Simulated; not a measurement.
# Angle-resolved view of the (111) face of fcc Pt (6-atom slab)

How far below the vacuum do the levels of the (111) face of fcc Pt (6-atom slab) lie, and where along the normal do they sit? Spin–orbit coupling is left out of the bands unless a step names it.

What experiments report for this system:
- Work function, clean Pt(111): 5.77 eV (clean metal surface, literature; Literature value cited from prior work). Quoted in “Low-Energy Electron Reflectivity of Graphene on Copper and other Substrates”, 2013, arxiv:1303.2904.
- Core-level shift, Pt 4f7/2 surface component, magnitude of shift to lower binding energy relative to bulk: 0.41 eV (synchrotron XPS, 125 eV photons; clean Pt(111) single crystal, sharp 1x1 LEED). “Site-dependent charge transfer at the Pt(111)-ZnPc interface and the effect of iodine”, 2014, arxiv:1404.7832.
- Core-level shift, Pt 4f7/2 surface component relative to bulk, surface at lower binding energy (clean surface): 0.35 eV (XPS, 200 eV photons; sputtered, oxygen-treated and annealed single crystal; C 1s shows some adsorbed carbon, so the surface may not be perfectly clean). “Upgrade of the SPECIES beamline at the MAX IV Laboratory”, 2021, pmc:7941297.

Program: an electronic-structure code. Level of theory: DFT, PBEsol, plane-wave PAW, scalar-relativistic; PAW set soft_1. Results are calculated unless marked as measured.

Report form: the programs' logs are mostly left out.

## 1. The structure

The cell holds 6 atoms: 6 Pt. Its edges and angles: a = 2.773 Å, b = 2.773 Å, c = 27.321 Å, α = 90.0°, β = 90.0°, γ = 60.0°. It derives from Pt. How the cell was made: stoichiometric; both faces alike. Regions: L1, 1 atom (1 Pt); L2, 1 atom (1 Pt); L3, 1 atom (1 Pt); mid, 1 atom (1 Pt); rest, 2 atoms (2 Pt). Vacuum lies along c.

## 2. Relaxing the atoms

The cut or typed positions aren't at rest, and spectra shift with geometry, so the relaxation comes first. 2 atoms are held to stand for the bulk.

Input file input.yaml:

```yaml
crystal:
  lattice:
    - [2.7731313745, 0.0, 0.0]
    - [1.3865656872, 2.4016022183, 0.0]
    - [0.0, 0.0, 27.3212614285]
  atoms:
    - { symbol: Pt, position: [0.0, 0.0, 0.707187751] }
    - { symbol: Pt, position: [0.333333333, 0.333333333, 0.624312651] }
    - { symbol: Pt, position: [0.666666667, 0.666666667, 0.54143755] }
    - { symbol: Pt, position: [0.0, 0.0, 0.45856245] }
    - { symbol: Pt, position: [0.333333333, 0.333333333, 0.375687349] }
    - { symbol: Pt, position: [0.666666667, 0.666666667, 0.292812249] }
kpoints:
  mp_grid: { grid: [12, 12, 1] }
scf:
  occupations: { method: fermi_dirac, width: 0.05 }
  n_extra_bands: 8
hamiltonian:
  xc: pbesol
  pseudopotentials: { kind: paw, paw: { folder: soft_1 }, xc_functional: pbe }
output:
  forces: true
  write_potential: true
  volumetric_format: []
relax:
  f_tol: 0.03
  max_steps: 45
  constraints: [{ sites: [2, 3] }]
```

On the command line:

```sh
> dft run input.yaml --threads 8 --pin off --max-ram 22528MiB --backend cpu --events-out ev --progress --plain --runs-dir out
```

Wall time 5.3 s (8 threads of Arm Neoverse V1, shared host); peak memory 0.8 GiB.

Step by step:

```
step  energy less that of the first step (eV)  largest force component (eV/Å)
   1                                   0.0000                          0.2087
   2                                   0.0013                          0.2542
   3                                  -0.0034                          0.0037
```

Relaxation step 2 was tried and not accepted.

Forces are held to the 12 operations that the run works with; a distortion that breaks them can't arise in this run.

The atoms that moved most (Å):

```
atom     dx     dy      dz  length
 Pt2  0.000  0.000  -0.019   0.019
 Pt5  0.000  0.000   0.019   0.019
 Pt1  0.000  0.000  -0.008   0.008
 Pt6  0.000  0.000   0.008   0.008
```

This step gave:

| Quantity | Value |
| --- | --- |
| free energy | -74310.8477 eV |
| energy at zero smearing | -74310.8036 eV |
| smearing term TS | 0.08825 eV |
| Fermi energy | 8.564 eV |
| symmetry operations | 12 |
| work function, upper face | 5.857 eV |
| work function, lower face | 5.857 eV |

The relaxation ends 0.6 meV an atom lower, with a largest force component of 0.0037 eV/Å on the free atoms.

## 3. Layer-resolved bands, DOS and potential

The main run: bands along the zone's path, each state's share in the top and middle regions, the DOS and the planar potential.

Input file input.yaml:

```yaml
crystal:
  lattice:
    - [2.7731313745, 0.0, 0.0]
    - [1.3865656872, 2.4016022183, 0.0]
    - [0.0, 0.0, 27.3212614285]
  atoms:
    - { symbol: Pt, position: [0.0, 0.0, 0.7068896265] }
    - { symbol: Pt, position: [0.3333333333, 0.3333333333, 0.6235990271] }
    - { symbol: Pt, position: [0.6666666667, 0.6666666667, 0.54143755] }
    - { symbol: Pt, position: [0.0, 0.0, 0.45856245] }
    - { symbol: Pt, position: [0.3333333333, 0.3333333333, 0.3764009729] }
    - { symbol: Pt, position: [0.6666666667, 0.6666666667, 0.2931103735] }
kpoints:
  mp_grid: { grid: [18, 18, 1] }
scf:
  occupations: { method: fermi_dirac, width: 0.05 }
  n_extra_bands: 8
hamiltonian:
  xc: pbesol
  pseudopotentials: { kind: paw, paw: { folder: soft_1 }, xc_functional: pbe }
output:
  forces: true
  write_potential: true
  volumetric_format: []
  dos:
    projected: true
    de: 0.05
    e_range: [-30, 12]
    method: { smearing: { sigma: 0.15, scheme: gaussian } }
  eigenstates:
    kpoints:
      - [-0.33333333, 0.33333333, 0.0]
      - [-0.36666667, 0.31666667, 0.0]
      - [-0.4, 0.3, 0.0]
      - [-0.43333333, 0.28333333, 0.0]
      - [-0.46666667, 0.26666667, 0.0]
      - [0.5, 0.25, 0.0]
      # [... 40 more points ...]
      - [-0.36666667, 0.26666667, 0.0]
      - [-0.35, 0.3, 0.0]
    e_range: [-8.0, 4.0]
    unfold:
      supercell_matrix: [[1, 0, 0], [0, 1, 0], [0, 0, 1]]
      layers:
        axis: 3
        edges: [0.146704, 0.417482, 0.417582, 0.582418, 0.582518, 0.853295]
```

Elapsed: 8.2 s, on 8 threads; peak memory 0.96 GiB.

Numbers from this step:

* free energy: -74310.8141 eV
* energy at zero smearing: -74310.7652 eV
* smearing term TS: 0.09788 eV
* Fermi energy: 8.585 eV
* zero of energy: Fermi level
* share of occupied states in no projected shell: 0.0146 of the occupied states in the window
* DOS at the Fermi level: 11.83 states/eV/cell
* work function, upper face: 5.827 eV
* work function, lower face: 5.827 eV

A(k,E), total over k along the path and E. Zero: Fermi level.

Ten even steps from '0' (0.0 eV⁻¹) to '9' (11.8 eV⁻¹), each cell a mean:
```
001000000000000000000000132100
001000000000000000000002311000
000100000000000000000001110000
000110000000000100000011100000
000110000010001001000110100000
000021100001011010001122100000
012222111111221111222466532100
443235322333533232225765554444
322112442234343222356422333333
112223343344444333453222232211
433332343444544444533211213234
333323456422222355333222222333
444333334543334555532222223334
222332246898888865543322233332
443345444569997543333333333234
334444444432223443321122222233
555444443100000122211111113455
544334420000000001221111123445
333332121000000012233333334333
001221112200000121123333433200
000001111122122211122223221000
000000110111211110111000000000
```
Columns: k along the path (Å⁻¹) from 0 to 3.57; rows upwards: E (eV) from -7.7 to 3.7.

A(k,E), top over k along the path and E. Zero: Fermi level.

Ten even steps from '_' (0.01 eV⁻¹) to '@' (3.97 eV⁻¹), each cell a mean:
```
____..__________________________________________..--....____
____..____________________________..______..__::--....______
______..________..______________..____________::....________
______....________..__________..____________......__________
________....________..______..____________....__..__________
________::....______....__....__..____......::::..__________
__..::::::--..........::--::........::::::++****++--::..____
====--::--++==::------==**==--------::--**##++==++++++======
----::::..::++==--::--==--==----::::--****==--::------------
....::::--======--==++======++==--==++++----::::::------::..
==--------::::====================++++----::....::::--::--==
::::::::::--==++**==::::::::::--++++--==--::::::::::::==--::
++++++==--------==++++==--==++++**++++==--::::::::::::--==++
------====::::==++%%@@@@@@@@@@%%**++==----::::::::::--==----
==------==++++======**######**++==--------------------::--==
----==============--::......::--------::........::::::::----
++++++========--::..____________..::::..............--==++++
====----------::__________________..::::::........::----====
::::::--::::..::::______________..::::----========------::::
______............::..________::::....::::----------::..____
__________..........::::::::--..__......::::::::....________
____________....__..__......____..__....____________________
```
Columns: k along the path (Å⁻¹) from 0 to 3.57; rows upwards: E (eV) from -7.7 to 3.7.

A(k,E), middle over k along the path and E. Zero: Fermi level.

Values in eV⁻¹, 12 rows by 16 columns, each cell a mean:
```
0.17 0.38 0.20 0.17 0.19 0.06 0.02 0.02 0.15 0.21 0.12 0.20 0.56 1.00 0.72 0.02
0.04 0.48 0.24 0.24 0.17 0.17 0.03 0.09 0.22 0.14 0.28 0.13 0.65 0.56 0.11 0.03
0.06 0.21 0.53 0.25 0.30 0.23 0.12 0.23 0.20 0.32 0.18 0.47 0.49 0.30 0.08 0.05
0.48 1.00 1.22 0.52 0.48 0.57 0.61 0.56 0.64 0.60 0.69 1.43 2.10 1.36 0.83 0.45
1.41 0.68 0.83 1.37 0.91 0.96 1.15 1.08 0.86 0.87 1.70 2.05 1.19 1.42 1.35 1.47
0.96 1.06 1.13 1.42 1.24 1.61 2.14 1.86 1.28 1.50 1.60 0.86 0.72 0.80 0.93 0.99
1.16 1.24 1.25 1.53 1.93 1.26 0.81 1.04 1.60 1.74 1.07 0.92 0.92 0.97 1.11 1.12
1.12 1.06 0.95 1.31 2.18 3.17 3.47 3.33 2.89 2.15 2.00 1.62 1.34 1.35 1.24 1.16
1.36 1.65 1.82 1.59 1.97 1.97 1.70 1.83 1.94 1.48 1.04 0.83 0.90 1.03 1.30 1.34
2.61 1.92 1.81 1.90 0.72 0.20 0.14 0.16 0.39 1.00 0.86 0.57 0.48 0.66 1.50 2.56
0.93 1.41 1.34 0.68 0.77 0.21 0.09 0.12 0.50 0.86 1.21 1.43 1.43 1.64 1.66 0.95
0.09 0.11 0.33 0.63 0.44 0.76 0.71 0.74 0.65 0.45 0.92 1.13 1.22 0.88 0.19 0.09
```
Columns: k along the path (Å⁻¹) from 0 to 3.57; rows upwards: E (eV) from -7.7 to 3.7.

Peaks of A(k,E) at the labelled points: for each region the eleven nearest the zero at most, each over 6 % of that point's highest, and the highest may be left out; weight and spread sum the levels within three half widths or 0.3 eV, so near peaks share levels. Peaks of the spectral function, the first 40 of 83 rows:

```
point  weight on  E (eV)  A (1/eV)  weight near the peak  rms spread of levels (eV)
    K      total   -5.76     7.293                     4                       0.18
    K      total    -5.3     7.842                     6                      0.203
    K      total   -4.88     7.393                     7                      0.272
    K      total   -4.58     6.206                     5                      0.176
    K      total   -3.92       6.8                     4                      0.124
    K      total   -2.96     8.643                     4                      0.037
    K      total   -2.02     7.329                     5                      0.189
    K      total   -1.66     5.471                     5                      0.189
    K      total   -0.24     7.856                     6                      0.155
    K        top   -5.76       1.5                 0.865                      0.199
    K        top    -5.3     2.388                 1.901                      0.215
    K        top   -4.86      2.64                 2.516                      0.277
    K        top   -4.58     2.598                 1.872                       0.16
    K        top    -3.9     1.939                 1.103                      0.124
    K        top   -2.96     4.148                  1.98                      0.037
    K        top   -2.02     1.653                 1.505                      0.185
    K        top   -1.64     2.287                 1.505                      0.185
    K        top   -0.52     2.493                 2.023                      0.157
    K        top   -0.26     2.424                 2.023                      0.157
    K     middle   -5.76     4.289                 2.268                      0.157
    K     middle    -5.3     3.062                 2.196                      0.178
    K     middle   -5.02     2.745                 2.359                      0.224
    K     middle   -3.92     2.937                 1.794                      0.124
    K     middle   -2.04     4.047                 1.989                      0.095
    K     middle   -0.24     3.015                 1.953                      0.147
    Γ      total   -7.58     2.683                     3                      0.198
    Γ      total   -7.18     4.481                     3                      0.198
    Γ      total   -3.72     14.62                    11                      0.171
    Γ      total   -3.12     11.18                     7                      0.181
    Γ      total   -2.08     3.701                     3                      0.195
    Γ      total   -1.64     9.211                     6                       0.18
    Γ      total   -1.28     6.226                     6                       0.18
    Γ      total   -0.78     5.544                     2                          0
    Γ      total   -0.04     7.915                     6                       0.21
    Γ      total    0.36      3.44                     4                      0.176
    Γ        top   -7.18      1.97                 1.058                      0.143
    Γ        top    -3.6     4.492                 3.363                      0.212
    Γ        top    -3.1     4.927                 3.025                      0.172
    Γ        top    -2.1     1.137                 0.533                      0.202
    Γ        top   -1.62     2.475                 1.812                      0.178
```

The DOS has structure finer than the step of the table below, so its rows give means over 1 eV, whole bins alone (the curve runs from -11.9 to 5.22 eV). Peaks (eV: height): total -3.5: 12.6, -3.0: 11.9, -2.1: 10.1, -0.1: 12.2; Pt 5d -3.5: 11.7, -3.0: 11.1, -2.1: 9.49, -0.1: 11.7; Pt 6s -7.6: 1.29, -7.1: 1.59, -6.7: 1.62, 2.1: 0.988; Pt 6p* 2.8: 0.692, 3.3: 0.892, 3.8: 0.864, 4.8: 1.04.

* holds the states left over by the projection beside any projected weight of its own. DOS against E, zero at the Fermi level; means over each step; values in states/eV/cell:

```
E (eV)  total   Pt 5d  Pt 6s   Pt 6p*
   -11      0       0      0        0
   -10  0.120  4.2e-4  0.119   8.2e-4
    -9  0.425  0.0117  0.408  0.00579
    -8  0.861   0.122  0.724   0.0153
    -7   3.50    2.13   1.33   0.0364
    -6   7.31    6.18   1.06   0.0705
    -5   6.61    6.22  0.280    0.106
    -4   9.37    8.76  0.432    0.177
    -3   9.92    9.20  0.497    0.226
    -2   8.23    7.69  0.346    0.185
    -1   8.31    7.83  0.319    0.158
     0   9.07    8.56  0.396    0.119
     1   1.97    1.15  0.603    0.219
     2   1.73   0.623  0.676    0.426
     3   1.74   0.407  0.692    0.638
     4   1.55   0.239  0.657    0.654
```

This run's widths, added to any smearing of the DOS itself: Gaussian 0.35 eV, Lorentzian 0.05 eV plus 0.03 an eV of depth. Intensity against binding energy, zero at the Fermi level; values in % of the maximum within 13 eV:

```
binding energy (eV)  21.2 eV  40.8 eV  1486.7 eV  2984.3 eV  5950 eV
                 -1     1.06     1.08       1.06       1.06     1.06
                  0     54.1     53.8       54.1       54.1     53.9
                  1     74.1     78.0       73.2       73.0     72.8
                  2     80.3     82.5       79.7       79.6     79.5
                  3     93.7     99.1       92.4       92.2     92.1
                  4     78.4     76.4       78.8       78.9     79.0
                  5     58.4     57.0       58.7       58.7     58.8
                  6     55.2     51.7       56.8       57.3     58.5
                  7     20.0     17.2       21.9       22.6     24.5
                  8     2.80     2.38       3.64       3.98     5.11
                  9    0.976    0.819       1.45       1.65     2.31
                 10    0.490    0.433      0.658      0.727    0.958
                 11    0.305    0.288      0.330      0.339    0.370
```

Maxima picked by a test of local sharpness, so broad peaks and shoulders can be missing; peaks within 0.45 eV of a curve's cut are left out. Valence peaks, by row:

```
photon energy (eV)  binding energy (eV)  height (% of the maximum within 13 eV)  main shell  its share (%)
              21.2                  5.7                                   61.16       Pt 5d          99.46
              21.2                  3.5                                     100       Pt 5d          99.55
              21.2                 2.05                                   81.21       Pt 5d          99.51
              21.2                 1.35                                   78.77       Pt 5d          99.58
              21.2                  0.3                                   89.61       Pt 5d           99.7
              40.8                  5.7                                   58.99       Pt 5d          99.96
              40.8                 3.45                                     100       Pt 5d          99.95
              40.8                 3.05                                   99.78       Pt 5d          99.95
              40.8                  2.1                                   83.55       Pt 5d          99.94
              40.8                 1.35                                   83.38       Pt 5d          99.95
              40.8                  0.3                                   91.73       Pt 5d          99.97
              1487                 5.75                                   62.26       Pt 5d          97.95
              1487                  3.5                                     100       Pt 5d          99.17
              1487                 2.05                                   80.58       Pt 5d           99.2
              1487                 1.35                                    77.6       Pt 5d          99.31
              1487                  0.3                                   89.01       Pt 5d           99.4
              2984                 5.75                                   62.59       Pt 5d          97.29
              2984                  3.5                                     100       Pt 5d          98.89
              2984                 2.05                                   80.48       Pt 5d          98.93
              2984                 1.35                                   77.38       Pt 5d          99.07
              2984                 0.25                                   88.86       Pt 5d          99.22
              5950                 5.75                                    63.5       Pt 5d          95.04
              5950                  3.5                                     100       Pt 5d          97.96
              5950                 2.05                                    80.4       Pt 5d          98.03
              5950                 1.35                                   77.17       Pt 5d           98.3
              5950                 0.25                                   88.58       Pt 5d          98.56
```

The planar mean, electrostatic potential oscillates, so the rows of the table below give means over windows of 2.28 Å about each position, cut where the curve ends. Its maxima inside the range that stand out by 2 % of the span (Å: eV): 9.1: 0.0160, 11.4: -0.519, 13.7: -0.339, 15.9: -0.519, 18.2: 0.0160. Its minima: 8.0: -23.2, 10.2: -23.5, 12.5: -23.6, 14.8: -23.6, 17.1: -23.5, 19.4: -23.2.

From the Fermi level. Table of planar mean, electrostatic potential by z; means over each step:

z (Å), planar mean, electrostatic potential (eV) and a bar from the least value:
```
     1.14        5.8 ##############################
     3.42        5.8 ##############################
     5.70        5.4 #############################
     7.98      -11.2 #
    10.26      -11.9 
    12.54      -12.0 
    14.82      -12.0 
    17.10      -11.9 
    19.38      -11.2 #
    21.66        5.4 #############################
    23.94        5.8 ##############################
    26.22        5.8 ##############################
```

(Continued in part 2 of 2.)

[Logs are printed without paths, hosts, clocks, repeated set-up lines and the standing remarks that a program may print on its own settings, such as how far it seeks lower states.]

[Hosts, paths, dates, database ids (printed as entryN), source tags and the programs' standing remarks are cut or masked in the printed files.]

[Maps of the electrostatic potential energy from the program leave out the sawtooth potential of an applied field or a dipole correction, so their vacuum need not be flat; work functions include it.]
